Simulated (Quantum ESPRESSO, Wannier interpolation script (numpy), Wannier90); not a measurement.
# VRu: Hall response at cheaper and tighter settings, part 2 of 2

Aim: repeat the whole chain for VRu with tighter settings, and see what each step buys.

Quantum ESPRESSO and Wannier90; PBE, plane waves, spinors with spin–orbit coupling; Wannier interpolation.

So far. Step 7 (The state with spin–orbit coupling, Quantum ESPRESSO): Against the run before, the free energy moves by -101 meV an atom.

## (9) Berry-phase sums

Level of this step: Wannier interpolation of PBE plane-wave DFT on spinors with spin-orbit coupling, PseudoDojo norm-conserving fully relativistic potentials; rigid bands, intrinsic parts; majority spin along the axis (Wannier interpolation script (numpy)).

The same sums are made on Wannier90's model.

File berry.in:

```
seed = w
model = wannier90
reduce_mesh = true
fermi_energy = 20.77499
temperature = 100
threads = 4
electrons = 13
moments = 0.000 -0.000 0.362  -0.000 -0.000 -0.032
meshes = 25 25 25  55 55 55  85 85 85
outer_window = 12.63 67.69
frozen_window = 12.63 23.77
l_leaves_out = 2 5  # p shells of the metals
broadening = 0.05
plane = -0.5 -0.5 -0.0  1 0 0  0 1 0
plane_points = 61
node_window = 0.2
node_mesh = 14
```

Command:

```console
> python berry.py berry.in
```

The program printed:

```text
Wannier interpolation of Berry-phase quantities

 bands 74, functions 36, k-points 125 (5 5 5), neighbours 6
 states in the outer window: 68 to 73; frozen: 20 to 24
 subspace: Omega_I = 26.2223 A^2 [...]; least singular value of the projections 1.16e-01; [...]; share on the trial orbitals 0.9899
 total spread 45.4510 A^2
   n      centre (A)                     spread (A^2)
   1    1.4720    1.4720    1.5630     1.8855
   2    1.4720    1.4720    1.5630     1.8957
   3    1.4720    1.4720    1.5630     1.8608
   4    1.4720    1.4720    1.5630     1.8647
   5    1.4720    1.4720    1.5630     1.8037
   6    1.4720    1.4720    1.5630     1.8142
[...]
sums are averaged over 16 operations of the point group (8 with time reversal)
 Fermi level of the model for 13 electrons at 100 K: 20.7890 eV (+14 meV from the typed one)
 model ready after 8 s

 anomalous Hall conductivity at the Fermi level (S/cm)
   mesh            T = 0: yz          zx          xy    |  T: yz          zx          xy       seconds   points summed
   25   25   25          0.0         0.0      -385.0  |         0.0         0.0      -425.0      10.4     15625
   55   55   55          0.0         0.0      -417.3  |         0.0         0.0      -368.4      10.5     15750
   85   85   85          0.0         0.0      -394.1  |         0.0         0.0      -464.4      33.0     50625
 mesh 25 25 25: spin Hall z:xy x:yz y:zx     211.3    -369.3     -61.4; orbital    4026.2    3516.6    3088.8; Nernst   0.000   0.000   2.772
 mesh 55 55 55: spin Hall z:xy x:yz y:zx     187.1    -291.9     -72.7; orbital    3953.3    3348.2    3060.1; Nernst   0.000   0.000   2.388
 mesh 85 85 85: spin Hall z:xy x:yz y:zx     226.4    -287.5     -42.5; orbital    3985.9    3437.9    3075.0; Nernst   0.000   0.000   0.677
 largest part removed by the averaging on the shifted mesh 25 25 25 (noise of model and mesh): ahc 55, shc 105, ohc 267

 at the Fermi level, T = 100 K: states below 13.000, density of states 3.550 /eV a cell
 anomalous Nernst conductivity yz zx xy (A/(m K)):     0.000     0.000     0.677
 plasma energies xx yy zz (eV):    6.175    6.175    5.497
 spin moment of the model (muB):    0.000    0.000    0.425
 orbital moment about the atoms (muB):   0.0000   0.0000  -0.0048
 spin Hall conductivity ((hbar/e) S/cm); rows current, columns field
   x         0.0        0.0        0.0
             0.0        0.0     -287.5
             0.0       42.5        0.0
   y         0.0        0.0      287.5
             0.0        0.0        0.0
           -42.5        0.0        0.0
   z         0.0      226.4        0.0
          -226.4        0.0        0.0
             0.0        0.0        0.0
 orbital (atom-centred) Hall conductivity ((hbar/e) S/cm); rows current, columns field
   x         0.0        0.0        0.0
             0.0        0.0     3437.9
             0.0    -3075.0        0.0
   y         0.0        0.0    -3437.9
             0.0        0.0        0.0
          3075.0        0.0        0.0
   z         0.0     3985.9        0.0
         -3985.9        0.0        0.0
             0.0        0.0        0.0
[...]
curvature map on 61 x 61 points: largest |Omega| x y z (A^2)        0.0        0.0       78.8

 touching points of neighbouring bands within 0.2 eV: 40 found (12 s; the search isn't exhaustive)
    k (fractional)              lower band  E-EF (eV)  Chern number
  -0.1929   0.4364   0.1536       13      -0.059 line or unresolved
   0.4364  -0.1929   0.1536       13      -0.059 line or unresolved
   0.2247  -0.1317  -0.5000       15       0.125 line or unresolved
  -0.1317   0.2247  -0.5000       15       0.125 line or unresolved
   0.0000   0.2931   0.2306       14      -0.042 line or unresolved
   0.2931   0.0000   0.2306       14      -0.042 line or unresolved
   0.0167  -0.0501   0.5000       16       0.050 line or unresolved
  -0.1455   0.2171   0.5000       13      -0.063 line or unresolved
   0.2171  -0.1455   0.5000       13      -0.063 line or unresolved
   0.5000  -0.1842  -0.1609       13      -0.135 line or unresolved
  -0.1841  -0.5000  -0.1609       13      -0.135 line or unresolved
   0.4870   0.1950   0.0000       14      -0.007 line or unresolved
   0.1950   0.4870   0.0000       14      -0.007 line or unresolved
  -0.2120  -0.1867   0.5000       13       0.085 line or unresolved
  -0.1881   0.0000  -0.2331       14       0.098 line or unresolved
   0.0000  -0.1881  -0.2331       14       0.098 line or unresolved
  -0.5000   0.1841  -0.1609       13      -0.135 line or unresolved
   0.1842  -0.5000  -0.1609       13      -0.135 line or unresolved
  -0.2931   0.0000   0.2306       14      -0.042 line or unresolved
   0.0000  -0.2931   0.2306       14      -0.042 line or unresolved
   0.0000  -0.2931  -0.2306       14      -0.042 line or unresolved
  -0.2931   0.0000  -0.2306       14      -0.042 line or unresolved
   0.0000  -0.1881   0.2331       14       0.098 line or unresolved
  -0.1881   0.0000   0.2331       14       0.098 line or unresolved
   0.2173   0.1442   0.5000       13      -0.068 line or unresolved
   0.1442   0.2173   0.5000       13      -0.068 line or unresolved
  -0.1485   0.2169  -0.5000       13      -0.053 line or unresolved
   0.2169  -0.1485  -0.5000       13      -0.053 line or unresolved
  -0.1929  -0.4364   0.1536       13      -0.059 line or unresolved
  -0.4364  -0.1929   0.1536       13      -0.059 line or unresolved
   0.5000  -0.1841   0.1609       13      -0.135 line or unresolved
  -0.1842  -0.5000   0.1609       13      -0.135 line or unresolved
  -0.1272  -0.2693   0.0000       13      -0.112 line or unresolved
  -0.2693  -0.1272   0.0000       13      -0.112 line or unresolved
  -0.5000   0.0000  -0.2923       15       0.196 line or unresolved
   0.0000  -0.5000  -0.2923       15       0.196 line or unresolved
  -0.3497  -0.1261   0.0000       15      -0.060 line or unresolved
  -0.1261  -0.3497   0.0000       15      -0.060 line or unresolved
   0.0000   0.1881   0.2331       14       0.098 line or unresolved
   0.1881   0.0000   0.2331       14       0.098 line or unresolved

 done after 82 s
```

Elapsed: 82 s, on 4 threads of Arm Neoverse V2, shared host; peak memory 0.6 GiB; 4.3 min of CPU time.

The model could not be held against a path, so its sums are not taken as properties.

Read from the output:

- least singular value of the projections: 0.1160

## (10) SCF on spinors, Quantum ESPRESSO

The chain is run anew with the cutoff, the self-consistent mesh, the Wannier mesh and the top of the frozen window raised together, so their effects aren't told apart.

Starting order: parallel moments, majority spin along (0.00, 0.00, 1.00).

File scf.in:

```
&control
  calculation = 'scf', prefix = 'w', outdir = './tmp', pseudo_dir = './pseudo'
/
&system
  ibrav = 0, nat = 2, ntyp = 2
  ecutwfc = 84
  occupations = 'smearing', smearing = 'fd', degauss = 0.003675
  nbnd = 55
  noncolin = .true., lspinorb = .true.
  starting_magnetization(1) = 0.173, angle1(1) = 0.0000, angle2(1) = 0.0000
  starting_magnetization(2) = 0.141, angle1(2) = 0.0000, angle2(2) = 0.0000
/
&electrons
  conv_thr = 1e-09, mixing_beta = 0.4, mixing_mode = 'plain', electron_maxstep = 100
/
CELL_PARAMETERS angstrom
 2.94400000 0.00000000 0.00000000
 0.00000000 2.94400000 0.00000000
 0.00000000 0.00000000 3.12600000
ATOMIC_SPECIES
 V 1.0 V.upf
 Ru 1.0 Ru.upf
ATOMIC_POSITIONS crystal
 V 0.50000000 0.50000000 0.50000000
 Ru 0.00000000 0.00000000 0.00000000
K_POINTS automatic
 9 9 9 0 0 0
```

Command:

```console
> OMP_NUM_THREADS=1 mpirun -n 4 pw.x -nk 4 -in scf.in > scf.out
```

The program printed:

```text
[excerpt: banner, timings and solver notes left out]
[banner, memory and clock lines left out]
     bravais-lattice index     =            0
     lattice parameter (alat)  =       5.5634  a.u.
     unit-cell volume          =     182.8358 (a.u.)^3
     number of atoms/cell      =            2
     number of atomic types    =            2
     number of electrons       =        29.00
[...]
xc contribution           =     -57.04852751 Ry
     ewald contribution        =    -271.21799474 Ry
     total magnetization       =     0.00    -0.00     0.62 Bohr mag/cell
     absolute magnetization    =     0.71 Bohr mag/cell
     convergence has been achieved in  16 iterations
     XML data file, charge density, pseudopotentials, collected wavefunctions
                                        0.00s GPU  (     978 calls)
                                        0.00s GPU  (     978 calls)
[key lines of the parts left out:]
!    total energy              =    -349.78685207 Ry
the Fermi energy is    20.7665 ev
```

Run time: 99 s. Hardware: 4 MPI ranks.

Read from the output:

* Fermi energy: 20.77 eV
* magnetization: 0, 0, 0.62 μB
* absolute magnetization: 0.71 μB

The largest moment ends at 0.57 μB, far under the largest typed one.

Against the run before, the free energy moves by -11 meV an atom.

## (11) Wannier90

Wannier90 is run for this member, with no localisation steps.

File w.win:

```
num_wann = 36
num_bands = 74
exclude_bands = 1-16
dis_win_max = 65.63
dis_froz_max = 24.77
dis_num_iter = 40
dis_conv_tol = 1e-7
dis_mix_ratio = 0.8
num_iter = 0
conv_tol = 1e-6
conv_window = 4
num_print_cycles = 50
guiding_centres = true
spinors = true
spn_formatted = true
write_u_matrices = true
begin projections
f=0.500000,0.500000,0.500000:s;p;d
f=0.000000,0.000000,0.000000:s;p;d
end projections
begin unit_cell_cart
ang
 2.94400000 0.00000000 0.00000000
 0.00000000 2.94400000 0.00000000
 0.00000000 0.00000000 3.12600000
end unit_cell_cart
begin atoms_frac
V 0.50000000 0.50000000 0.50000000
Ru 0.00000000 0.00000000 0.00000000
end atoms_frac
mp_grid = 6 6 6
begin kpoints
 0.0000000000 0.0000000000 0.0000000000
 0.0000000000 0.0000000000 0.1666666667
 0.0000000000 0.0000000000 0.3333333333
 ... (the rest of the uniform mesh)
end kpoints
```

Command:

```console
> OMP_NUM_THREADS=1 mpirun -n 4 wannier90.x w > wannier90.out
```

The program printed:

```text
[excerpt: banners, tables of k-points and intermediate centres left out]
                                    SYSTEM
                                    ------
                              Lattice Vectors (Ang)
                    a_1     2.944000   0.000000   0.000000
                    a_2     0.000000   2.944000   0.000000
                    a_3     0.000000   0.000000   3.126000
                   Unit Cell Volume:      27.09347  (Ang^3)
                        Reciprocal-Space Vectors (Ang^-1)
                    b_1     2.134234   0.000000   0.000000
[...]
 All done: wannier90 exiting
```

Wannier90's subspace iteration was stopped at its cap, which is common practice; the check of the interpolation is the first test of the model.

This step gave:

```
gauge-invariant spread : 27.35 Å²
diagonal spread        : 4.37e-5 Å²
off-diagonal spread    : 20.41 Å²
total spread           : 47.76 Å²
```

## (12) Interpolation on dense meshes

The same sums are made on Wannier90's model.

File berry.in:

```
seed = w
model = wannier90
reduce_mesh = true
fermi_energy = 20.76650
temperature = 100
threads = 4
electrons = 13
moments = -0.000 -0.000 0.573  -0.000 0.000 -0.022
meshes = 24 24 24  54 54 54  84 84 84
outer_window = 12.61 65.63
frozen_window = 12.61 24.77
l_leaves_out = 2 5  # p shells of the metals
broadening = 0.05
plane = -0.5 -0.5 -0.0  1 0 0  0 1 0
plane_points = 61
node_window = 0.2
node_mesh = 14
```

Command:

```console
> python berry.py berry.in
```

The program printed:

```text
Wannier interpolation of Berry-phase quantities

 bands 74, functions 36, k-points 216 (6 6 6), neighbours 6
 states in the outer window: 66 to 73; frozen: 20 to 24
 subspace: Omega_I = 27.3513 A^2 [...]; least singular value of the projections 1.16e-01; [...]; share on the trial orbitals 0.9902
 total spread 47.7631 A^2
   n      centre (A)                     spread (A^2)
   1    1.4720    1.4720    1.5630     2.0199
   2    1.4720    1.4720    1.5630     2.0425
   3    1.4720    1.4720    1.5630     1.9915
   4    1.4720    1.4720    1.5630     2.0040
   5    1.4720    1.4720    1.5630     1.9227
   6    1.4720    1.4720    1.5630     1.9519
[...]
sums are averaged over 16 operations of the point group (8 with time reversal)
 Fermi level of the model for 13 electrons at 100 K: 20.7694 eV (+3 meV from the typed one)
 model ready after 10 s

 anomalous Hall conductivity at the Fermi level (S/cm)
   mesh            T = 0: yz          zx          xy    |  T: yz          zx          xy       seconds   points summed
   24   24   24          0.0         0.0      -413.3  |         0.0         0.0      -392.0       8.9     13824
   54   54   54          0.0         0.0      -645.0  |         0.0         0.0      -982.3      10.4     16200
   84   84   84          0.0         0.0     -1109.1  |         0.0         0.0      -808.3      38.6     62208
 mesh 24 24 24: spin Hall z:xy x:yz y:zx     267.7    -519.6      50.6; orbital    4028.0    3662.4    3065.0; Nernst   0.000   0.000  -0.478
 mesh 54 54 54: spin Hall z:xy x:yz y:zx     371.8    -256.9     130.9; orbital    4025.8    3796.6    3099.8; Nernst   0.000   0.000   6.943
 mesh 84 84 84: spin Hall z:xy x:yz y:zx     350.6    -393.4      75.1; orbital    4043.7    3724.4    3101.8; Nernst   0.000   0.000   0.084
 largest part removed by the averaging on the shifted mesh 24 24 24 (noise of model and mesh): ahc 5, shc 278, ohc 644

 at the Fermi level, T = 100 K: states below 13.000, density of states 3.272 /eV a cell
 anomalous Nernst conductivity yz zx xy (A/(m K)):     0.000     0.000     0.084
 plasma energies xx yy zz (eV):    6.144    6.144    5.390
 spin moment of the model (muB):    0.000    0.000    0.633
 orbital moment about the atoms (muB):   0.0000   0.0000  -0.0059
 spin Hall conductivity ((hbar/e) S/cm); rows current, columns field
   x         0.0        0.0        0.0
             0.0        0.0     -393.4
             0.0      -75.1        0.0
   y         0.0        0.0      393.4
             0.0        0.0        0.0
            75.1        0.0        0.0
   z         0.0      350.6        0.0
          -350.6        0.0        0.0
             0.0        0.0        0.0
 orbital (atom-centred) Hall conductivity ((hbar/e) S/cm); rows current, columns field
   x         0.0        0.0        0.0
             0.0        0.0     3724.4
             0.0    -3101.8        0.0
   y         0.0        0.0    -3724.4
             0.0        0.0        0.0
          3101.8        0.0        0.0
   z         0.0     4043.7        0.0
         -4043.7        0.0        0.0
             0.0        0.0        0.0
[...]
curvature map on 61 x 61 points: largest |Omega| x y z (A^2)        0.0        0.0      454.2

 touching points of neighbouring bands within 0.2 eV: 40 found (9 s; the search isn't exhaustive)
    k (fractional)              lower band  E-EF (eV)  Chern number
  -0.4238  -0.2013   0.0000       14       0.050 line or unresolved
  -0.2013  -0.4238   0.0000       14       0.050 line or unresolved
  -0.3391   0.0000  -0.3201       14       0.108 line or unresolved
   0.0000  -0.3391  -0.3201       14       0.108 line or unresolved
   0.0000   0.3298   0.3080       14       0.080 line or unresolved
   0.3298   0.0000   0.3080       14       0.080 line or unresolved
  -0.1406   0.2182  -0.5000       13      -0.123 line or unresolved
   0.2182  -0.1406  -0.5000       13      -0.123 line or unresolved
   0.4350  -0.1959  -0.1515       13      -0.086 line or unresolved
  -0.1959   0.4350  -0.1515       13      -0.086 line or unresolved
   0.2099   0.4234   0.0000       14       0.100 line or unresolved
   0.4234   0.2099   0.0000       14       0.100 line or unresolved
   0.0000  -0.3391   0.3201       14       0.108 line or unresolved
  -0.3391   0.0000   0.3201       14       0.108 line or unresolved
  -0.1959   0.4350   0.1515       13      -0.086 line or unresolved
   0.4350  -0.1959   0.1515       13      -0.086 line or unresolved
  -0.4254   0.2179   0.0000       14       0.146 line or unresolved
   0.2179  -0.4254   0.0000       14       0.146 line or unresolved
   0.1613   0.0000  -0.2588       14       0.061       +1
   0.0000   0.1613  -0.2588       14       0.061       +1
   0.4433  -0.1092  -0.0335       16       0.196 line or unresolved
  -0.1092   0.4433  -0.0335       16       0.196 line or unresolved
  -0.2078  -0.1992   0.5000       13       0.072 line or unresolved
  -0.4350  -0.1959   0.1515       13      -0.086 line or unresolved
  -0.1959  -0.4350   0.1515       13      -0.086 line or unresolved
   0.1801  -0.3539   0.0000       14       0.006 line or unresolved
  -0.3539   0.1801   0.0000       14       0.006 line or unresolved
   0.0673  -0.0017   0.5000       16       0.159 line or unresolved
  -0.0017   0.0673   0.5000       16       0.159 line or unresolved
  -0.1357   0.2186   0.5000       13      -0.139 line or unresolved
   0.2186  -0.1357   0.5000       13      -0.139 line or unresolved
  -0.4350  -0.1959  -0.1515       13      -0.086 line or unresolved
  -0.1959  -0.4350  -0.1515       13      -0.086 line or unresolved
  -0.3298   0.0000   0.3080       14       0.080 line or unresolved
   0.0000  -0.3298   0.3080       14       0.080 line or unresolved
   0.1233   0.1233   0.1150       13       0.180 line or unresolved
  -0.1868   0.4392   0.0000       14      -0.036 line or unresolved
   0.4392  -0.1868   0.0000       14      -0.036 line or unresolved
  -0.1233  -0.1233  -0.1150       13       0.180 line or unresolved
   0.2223   0.1006   0.5000       15       0.133 line or unresolved

 done after 85 s
```

It took 85 s on 4 threads; peak memory 0.73 GiB; 4.6 min of CPU time.

The model could not be held against a path, so its sums are not taken as properties.

Read from the output:

```yaml
least_singular_value_of_the_projections: 0.1161
```

## (13) Summary of results

```yaml
comparison: none obtained
```

In words: Fewer than two runs gave values that stand (857.2 eV, SCF 6×6×6, Wannier 4×4×4: the model could not be checked on a path, 966 eV, SCF 7×7×7, Wannier 5×5×5: the model could not be checked on a path and 1142.9 eV, SCF 9×9×9, Wannier 6×6×6: the model could not be checked on a path), so the series gives no comparison.

[Logs and program files are shortened in this print: banners, set-up blocks, solver, clock and traceback lines can be left out without a mark of their own.]

[Logs are printed without paths, hosts, clocks, repeated set-up lines and the standing remarks that a program may print on its own settings, such as how far it seeks lower states.]

[Hosts, paths, dates, database ids (printed as entryN), source tags and the programs' standing remarks are cut or masked in the printed files.]

[Where a cell is said to come from a database of computed structures, the database is the Materials Project.]

[Lattice constants of own cells that a recipe calls measured were typed without a cited source.]

[This study's Quantum ESPRESSO runs used version 7.5.]
